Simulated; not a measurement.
# BP (F-43m): I_P, q = +1, part 2 of 2

How does the lattice of BP (F-43m) respond to I_P at charge +1, and which states lie at the filling edge? The model is a cell of 54 host atoms with 1 P taken out and 1 I put in.

Plane-wave PAW DFT, r2SCAN; relaxation and single points of a defect supercell at fixed charge in a uniform background.

So far: Starting point; Relaxing the atoms, r2SCAN.

### 3. Levels and charges at this geometry

Level of this step: plane-wave PAW DFT, r2SCAN; single point of a charged defect supercell on the structure relaxed with r2SCAN; PAW set soft_1.

This run also reports how far each state near the gap is spread, and the spin density at the nuclei.

File qp1_M1.point/input.yaml:

```yaml
crystal:
  checkpoint: "../qp1_M1.relax.run"
  host: checkpoint
total_charge: 1
basis:
  ecutwfc: 500
  xc_grid: 2
hamiltonian:
  xc: r2scan
  pseudopotentials: { kind: paw, paw: { folder: soft_1 } }
kpoints:
  mp_grid: { grid: [2, 2, 2], shift: [0.5, 0.5, 0.5] }
magnetization:
  spin_polarized: true
  initial_magnetization: 1
  spin_locking: { lock_magnetization: hard }
scf:
  occupations: { method: fixed }
  max_iter: 100
output:
  forces: true
  eigenvalues: true
  charged_corrections:
    epsilon: 9.31
    static_epsilon: 9.42
    defect_position: [0.25, 0.583333, 0.583333]
  eigenstates: { localisation: true }
  populations: true
  efg: {}
  band_densities: [{ bands: [v1, v1] }, { bands: [c1, c1] }]
  write_density: true
  write_potential: true
  volumetric_format: npy
  elf: true
checkpoint:
  read: "../qp1_M1.relax.run"
  write: "../qp1_M1.point.run"
  compress: false
  write_wavefunctions: false
  write_every: 100000
```

The run is started by

```bash
dft run input.yaml --threads 4 --pin off --max-ram 7536MiB --backend cpu --events-out ev --progress --plain --runs-dir out
```

Numbers of over 12 decimals in the logs are rounded to 6 here.

The log of the run:

```text
[...]
crystal.checkpoint: the structure is that of <dir>, a `relax` run, at its step 6: its result, under r2scan at a charge of 1 e; 54 atoms read, 0 with a starting moment; crystal.structure_sha256 for this input is
I: output.efg is read without spin–orbit coupling, which moves field gradients at and beside such atoms by some per cent and up to a factor of two; PAW files take it under magnetization.noncollinear and magnetization.spin_orbit
[...]
Crystal: 54 atoms, lattice volume = 630.129 Å³
Basis set: ecut = 500 eV, 16049 PW (Γ), exchange–correlation on 144×144×144 points (8 copies of the dense FFT grid, shifted against one another)
Bands: 168, of which v1, the nominal top of the filled ones, is band 114 counted from 1 (113 counted from 0)
Symmetry: 1 space group operations
[...]
k-points: 4 of 8 (time reversal used)
[...]
Stability of the state it starts from, as read at its close in the collinear treatment: not read, because the mixer in use, unlike msr1, does not test its closes by its own steps (another_mixer); its run was given moments
Starting moments: Σ|m| = 1 μB on 54 of 54 sites; this step starts from the density that it was given
[...]
SCF iter   1: F=—  HF=-31523.328628 eV  |F-HF|=—  |Δ(HF+E_count)|=         —  Δρ=3.07e-7 (↑3.07e-7 ↓2.99e-7)  dr2=1.98e-9  dr2_τ=8.71e-12  dr2_m=1.04e-11  M=1.000 μB ∫|m|=1.045 μB  β_m=1.20  ethr=2.76e-12  ⟨swp⟩=3.5  Hψ=3175  notcnv=0
[...]
SCF iter   2: F=-31523.328628 eV  HF=-31523.328628 eV  |F-HF|=3.42e-10  |Δ(HF+E_count)|=  3.13e-10  Δρ=2.29e-7 (↑2.29e-7 ↓2.26e-7)  dr2=1.09e-9  dr2_τ=4.89e-12  dr2_m=1.57e-12  M=1.000 μB ∫|m|=1.045 μB  ethr=1.00e-12  ⟨swp⟩=7.5  Hψ=5871  notcnv=0
SCF 1 converged in 2 iterations: F = -31523.328628 eV  dr2 = 1.09e-9
[...]
this state was not tested for a lower state beside it, because the mixer in use, unlike msr1, does not test its closes by its own steps (another_mixer; see scf.mixing.algorithm and scf.lower_state_search)
SCF converged after 2 iterations
Magnetization: 1.0000 μB (114.0000 up, 113.0000 down)
Absolute magnetization: 1.0478 μB (∫|ρ↑−ρ↓|, with the PAW one-centre terms)
[...]
Per-site moments (μB) at R_I (Å): [(0.00226895, 0.808176), (0.00204694, 0.809636), (0.00651822, 0.808439), [... 51 left out ...]
Free energy (F): -31523.328628 eV
[...]
Internal energy: -31523.328628 eV  (E = F + TS)
E sigma→0 (E₀):  -31523.328628 eV
Fermi energy:    11.005163 (↑ 11.005163, ↓ 9.322251) eV
[...]
--- Forces (eV/Å), atoms counted from 1 ---
  atom   1  B     -0.00298286    -0.00260084     0.00259085
  atom   2  P      0.00188860     0.00105560     0.00098341
  [... 1 atom left out ...]
  atom   4  P      0.00353456     0.00022293     0.00535649
  [... 5 atoms left out ...]
  atom  10  I      0.00332138     0.00819337     0.01438622
  [... 1 atom left out ...]
  atom  12  P      0.00171614     0.00012392     0.00575207
  [... 3 atoms left out ...]
  atom  16  P     -0.00355505    -0.00124137     0.00082050
  atom  17  B     -0.00261560    -0.00776333    -0.00946422
  [... 10 atoms left out ...]
  atom  28  P      0.00123631    -0.00201764     0.00014296
  atom  29  B     -0.00375350    -0.00423136    -0.00927349
  [... 3 atoms left out ...]
  atom  33  B     -0.00720355    -0.00925002    -0.00045892
  [... 1 atom left out ...]
  atom  35  B      0.00266540     0.00059606    -0.00220835
  [... 10 atoms left out ...]
  atom  46  P      0.00034999     0.00551390     0.00481287
  [... 8 atoms left out ...]
  max |Σ_I F_I| component: 4.58e-3 eV/Å
--- PAW observables at the nuclei: V_zz in 10²¹ V/m², potentials from the cell's mean, atoms counted from 1 ---
  [... 6 lines on atoms farther from the defect left out ...]
  atom   4  P  V_zz =    +1.404591   η = 0.4681   by run symmetry: allowed
            electrostatic potential = -1495.525614 V   contact ρ = 16083.991953 e/Å³   contact ρ_s (e/Å³): all electrons +0.160877, valence +0.159043
  [... 10 lines on atoms farther from the defect left out ...]
  atom  10  I  V_zz =    +1.855226   η = 0.0254   by run symmetry: allowed
[...]
atom  12  P  V_zz =    +1.343164   η = 0.2078   by run symmetry: allowed
[...]
atom  16  P  V_zz =    +1.342909   η = 0.2133   by run symmetry: allowed
[...]
atom  17  B  V_zz =    +2.153921   η = 0.0790   by run symmetry: allowed
[...]
atom  28  P  V_zz =    +1.342916   η = 0.2093   by run symmetry: allowed
[...]
atom  29  B  V_zz =    +2.154609   η = 0.0788   by run symmetry: allowed
[...]
atom  33  B  V_zz =    +2.153580   η = 0.0785   by run symmetry: allowed
[...]
atom  35  B  V_zz =    +2.316841   η = 0.0004   by run symmetry: allowed
[...]
atom  46  P  V_zz =    +1.406290   η = 0.4671   by run symmetry: allowed
[...]
--- Charged-cell corrections in eV (Makov–Payne, q = +1.000 e, ε = 9.310 of the electrons, 9.420 with the ions) ---
[...]
E_corr1          = +0.260537  (monopole, q²α_M/2εL)
  F Makov-Payne    = n/a  (the rows are of the electrons' constant alone; dft place-levels tells what screens the charge)
[...]
--- Band table (eV; the first three rows and the last of 8) ---
[...]
[... further k-points left out ...]
--- Löwdin populations: 54 sites ---
  site symbol       q [e]    m [muB]
     0      B      3.6299     0.0069
     1      P      4.2870     0.0072
  [... 1 atom left out ...]
     3      P      4.2885     0.0098
  [... 5 atoms left out ...]
     9      I     15.6639     0.0494
  [... 1 atom left out ...]
    11      P      4.2836     0.0079
  [... 3 atoms left out ...]
    15      P      4.2836     0.0079
    16      B      3.6307     0.1030
  [... 10 atoms left out ...]
    27      P      4.2835     0.0079
    28      B      3.6305     0.1033
  [... 3 atoms left out ...]
    32      B      3.6305     0.1029
  [... 1 atom left out ...]
    34      B      3.6156     0.0198
  [... 10 atoms left out ...]
    45      P      4.2885     0.0098
  [... 8 atoms left out ...]
  spilling = 0.008472 (of n_electrons = 227.000000)
--- Band densities, each state counted as filled ---
  window                                       electrons  max residual (eV)  cut levels
  bands: [v1, v1]                    1.000000 + 1.000000             1.1e-5           0
  bands: [c1, c1]                    1.000000 + 1.000000             1.9e-5           1
```

The job ended after 75 s (4 threads of Arm Neoverse V1, shared host; peak memory 3.1 GiB).

States next to the filling edge at the first k-point, on the run's own zero (eigenstates.tsv). The participation number counts the atoms that a state is spread over, of 54; bands count from 0.

```tsv
spin	band	energy (eV)	occupation	participation	largest share on	share
down	107	8.032	1.00	46.3	B5	0.03
down	108	8.380	1.00	52.9	B39	0.02
down	109	8.380	1.00	52.9	B1	0.02
down	110	8.570	1.00	51.4	B9	0.03
down	111	9.322	1.00	52.5	B9	0.02
down	112	9.322	1.00	52.5	B9	0.02
down	113	11.028	0.00	27.3	I10	0.08
down	114	11.282	0.00	39.3	I10	0.07
down	115	11.283	0.00	39.4	I10	0.07
down	116	11.468	0.00	33.4	B35	0.09
down	117	11.661	0.00	46.7	B33	0.05
up	108	8.369	1.00	52.9	B39	0.02
up	109	8.370	1.00	52.9	B43	0.02
up	110	8.547	1.00	51.2	B9	0.03
up	111	9.312	1.00	52.4	B9	0.02
up	112	9.312	1.00	52.4	B9	0.02
up	113	10.802	1.00	19.8	I10	0.10
up	114	11.182	0.00	32.5	I10	0.09
up	115	11.183	0.00	32.6	I10	0.09
up	116	11.391	0.00	35.8	B35	0.09
up	117	11.607	0.00	46.5	B33	0.04
up	118	11.607	0.00	46.5	B17	0.04
```

Under r2SCAN at the first k-point of a 2×2×2 shifted mesh, the highest filled state is spin up, spread over 20 of 54 atoms, and the lowest empty one, 0.23 eV above it, is spin down, spread over 27 of 54 atoms.

Valence electrons by atom (Löwdin), nearest atoms first, with the excess over far atoms of the same element, which can also hold differences between inequivalent host sites (the log counts sites from 0):

```tsv
atom	distance from the centre (Å)	electrons	excess
I10	0.03	15.664	-
B35	2.20	3.616	-0.015
B29	2.25	3.631	0.000
B17	2.25	3.631	0.000
B33	2.26	3.631	0.000
P12	3.24	4.284	-0.001
P4	3.24	4.288	0.004
P28	3.24	4.283	-0.001
```

The largest moments in the atoms' spheres: B29 0.04, B17 0.04, B33 0.04, I10 0.02, B41 0.01, B19 0.01 μB.

Contact couplings A = (2/3) μ0 ge μB gN μN ρs / (2S h), for each element's most abundant magnetic isotope:

```tsv
atom	isotope	distance from the centre (Å)	contact spin density (e/Å³)	A (MHz)
I10	127I	0.03	9.58	1278.1
P36	31P	5.55	0.308	82.6
B29	11B	2.25	0.245	52.0
B33	11B	2.26	0.245	52.0
B17	11B	2.25	0.245	52.0
P46	31P	3.25	0.161	43.3
P4	31P	3.24	0.161	43.2
P8	31P	3.25	0.161	43.1
P38	31P	5.55	0.137	36.8
B35	11B	2.20	0.149	31.7
```

Spin density in the ac plane at fractional y = 0.583, through the centre, with atoms of P and I within 0.45 Å of it.

Ten even steps from '_' (-0.46 × 1e-2 e/Å³) to '@' (3.12 × 1e-2 e/Å³), each cell a mean:
```
......................................................
......................................................
::........::................::..............::::......
::::::::::::::................::............::::..__..
------::::::......................................__..
==++==::::::..........................................
++**==::::::::......................................::
==++--......::::....................................::
::::......::..........................................
......::++--____..::........................::::......
......--##@@::....::::::..::::..............::::::....
......--++@@%%--::..::::::::::::..............::::....
....::::--==++--....::::::::::........................
..::::::::::::....::------::::........................
..::::::........::==**++==--::........................
................::==++==----::........................
..................::::::..............................
..........................____........................
..........::::..............::::......................
..........::::::..........::::::......................
............::::....................::::::............
..................................::----::::..........
....................................--==--::::........
....................................::----::::........
```
Columns run along a (9.6 Å), rows up along c (9.6 Å). Atoms in or near the plane, at fractional coordinates: P at (0.25, 0.25), I at (0.25, 0.58), P at (0.25, 0.92), P at (0.59, 0.25), P at (0.59, 0.58), P at (0.58, 0.92), P at (0.92, 0.25), P at (0.91, 0.58), P at (0.91, 0.92).

Valence density in the ac plane at fractional y = 0.583, through the centre, with atoms of P and I within 0.45 Å of it. It is the smooth field of the valence electrons, not physical close to the nuclei.

Ten steps, logarithmic in the rise over the least value, from '0' (0 e/Å³) to '9' (13 e/Å³), each cell a mean:
```
323343234333343334333343234
322233113322233113322233113
321123223321123223321123223
320002334320002333320002333
320000233321000233321001233
321101123322100123321001123
222222222232221223332222223
222345543223333333333333333
322358875322343334333343333
321358997421233113322233123
321136998521123223321123223
320013677531002333321012333
321001244321000233321001233
321000122321000123321000123
322211122222111222332221222
333333333222333333333333333
323343333333333334333343334
322233123322333113322233113
321123213321123212321123223
320002333321012333321002333
321001233321000234321000233
321000123321000123321100123
332222223332211223332222222
333333333333333333333333333
```
Columns run along a (9.6 Å), rows up along c (9.6 Å). Atoms in or near the plane, at fractional coordinates: P at (0.25, 0.25), I at (0.25, 0.58), P at (0.25, 0.92), P at (0.59, 0.25), P at (0.59, 0.58), P at (0.58, 0.92), P at (0.92, 0.25), P at (0.91, 0.58), P at (0.91, 0.92).

ELF in the ac plane at fractional y = 0.583, through the centre, with atoms of P and I within 0.45 Å of it. It is the smooth field of the valence electrons, not physical close to the nuclei.

Values, 13 rows by 16 columns, each cell a mean:
```
0.76 0.63 0.85 0.29 0.42 0.81 0.62 0.82 0.54 0.26 0.78 0.67 0.73 0.74 0.14 0.65
0.62 0.31 0.43 0.45 0.32 0.58 0.42 0.33 0.50 0.30 0.47 0.55 0.27 0.47 0.37 0.39
0.70 0.22 0.10 0.31 0.73 0.84 0.50 0.11 0.21 0.67 0.86 0.63 0.15 0.14 0.57 0.84
0.53 0.46 0.50 0.49 0.53 0.56 0.59 0.58 0.43 0.59 0.62 0.54 0.56 0.44 0.59 0.67
0.63 0.55 0.57 0.34 0.47 0.63 0.56 0.84 0.62 0.48 0.84 0.62 0.81 0.74 0.38 0.81
0.61 0.30 0.54 0.36 0.31 0.47 0.46 0.45 0.52 0.11 0.42 0.63 0.46 0.65 0.14 0.28
0.72 0.23 0.20 0.50 0.50 0.55 0.47 0.11 0.32 0.71 0.81 0.60 0.14 0.21 0.61 0.81
0.65 0.47 0.29 0.26 0.46 0.56 0.44 0.26 0.28 0.53 0.69 0.62 0.40 0.27 0.44 0.67
0.58 0.70 0.82 0.55 0.73 0.66 0.58 0.78 0.62 0.69 0.77 0.55 0.80 0.74 0.56 0.82
0.75 0.54 0.77 0.27 0.23 0.75 0.63 0.73 0.57 0.09 0.59 0.68 0.60 0.73 0.08 0.40
0.64 0.25 0.25 0.51 0.54 0.63 0.41 0.21 0.43 0.50 0.60 0.57 0.18 0.33 0.53 0.60
0.75 0.37 0.15 0.31 0.70 0.80 0.50 0.17 0.19 0.56 0.81 0.67 0.27 0.16 0.43 0.76
0.51 0.66 0.71 0.58 0.74 0.58 0.57 0.73 0.58 0.70 0.66 0.51 0.74 0.65 0.64 0.73
```
Columns run along a (9.6 Å), rows up along c (9.6 Å). Atoms in or near the plane, at fractional coordinates: P at (0.25, 0.25), I at (0.25, 0.58), P at (0.25, 0.92), P at (0.59, 0.25), P at (0.59, 0.58), P at (0.58, 0.92), P at (0.92, 0.25), P at (0.91, 0.58), P at (0.91, 0.92).

From the caveats of place-levels on the r2SCAN run of this state at a 2×2×2 shifted mesh, each cut to its opening words:

- charge +1 (1 μB): it parts from the run at its places by a charge that spreads by about 2.4 Å along one vector (1.4 Å or more is wide), by its potential at epsilon 9.31, taken [...]
- charge +1 (1 μB): flagged: stability check not made

### 4. Outcome

| Property | Result |
| --- | --- |
| charge | +1 |
| total moment | 1.00 μB, locked in the input |
| energy gained in the first finished relaxation of this state as set up | 4.58 eV, from the randomly displaced start |
| largest displacement from the ideal sites | 0.29 Å |
| neighbours of I10 | B 2.23, B 2.24, B 2.24, B 2.24, P 3.22, P 3.22, P 3.22, P 3.25, P 3.25, P 3.25, P 3.25, P 3.26, P 3.26, P 3.27 Å |
| move of I10 off its site | 0.04 Å |
| highest filled state at the first k-point | spin up, spread over 20 of 54 atoms |
| lowest empty state at the first k-point | 0.23 eV above it, spin down, spread over 27 of 54 atoms |

**Reading.** At charge +1 the cell relaxes by 4.58 eV from its start (a figure that depends in part on that start) in its first finished relaxation; after the last one (r2SCAN) atoms stand up to 0.29 Å from the ideal sites; at the first k-point the highest filled state is spread over 20 of 54 atoms and the lowest empty one lies 0.23 eV above it. place-levels (r2SCAN) holds charge +1 at 1 μB, and puts (+2/+1) at 0.70 eV and (+1/0) at 1.16 eV above the valence top, with a gap of 1.41 eV. The energy fell by 4.576 eV from the randomly displaced start; against the sites as typed, B29 ends farthest off, by 0.29 Å, once the mean shift is taken out. Against a neutral run at the same places, place-levels reads the difference in charge as wide (2.38 Å where it is widest against the cell, wide from 1.36 Å); the carrier so read can be that of either run. Under r2SCAN the spin or a carrier reads as spread out; as far as it is, those hyperfine couplings shrink as the cell grows and aren't those of a centre alone. Keep in mind: r2SCAN makes the gap too small and tends to spread out bound carriers; spin–orbit coupling, which can matter with heavy atoms, is left out.

[Logs are printed without paths, hosts, clocks, repeated set-up lines and the standing remarks that a program may print on its own settings, such as how far it seeks lower states.]

[Hosts, paths, dates, database ids (printed as entryN), source tags and the programs' standing remarks are cut or masked in the printed files.]

[A defect's name tells the site on which it was built; relaxed atoms can leave that site.]

[For some hosts the program warned that the k-mesh of the response run may be too coarse for force constants and the static dielectric constant; such warnings are not shown here.]
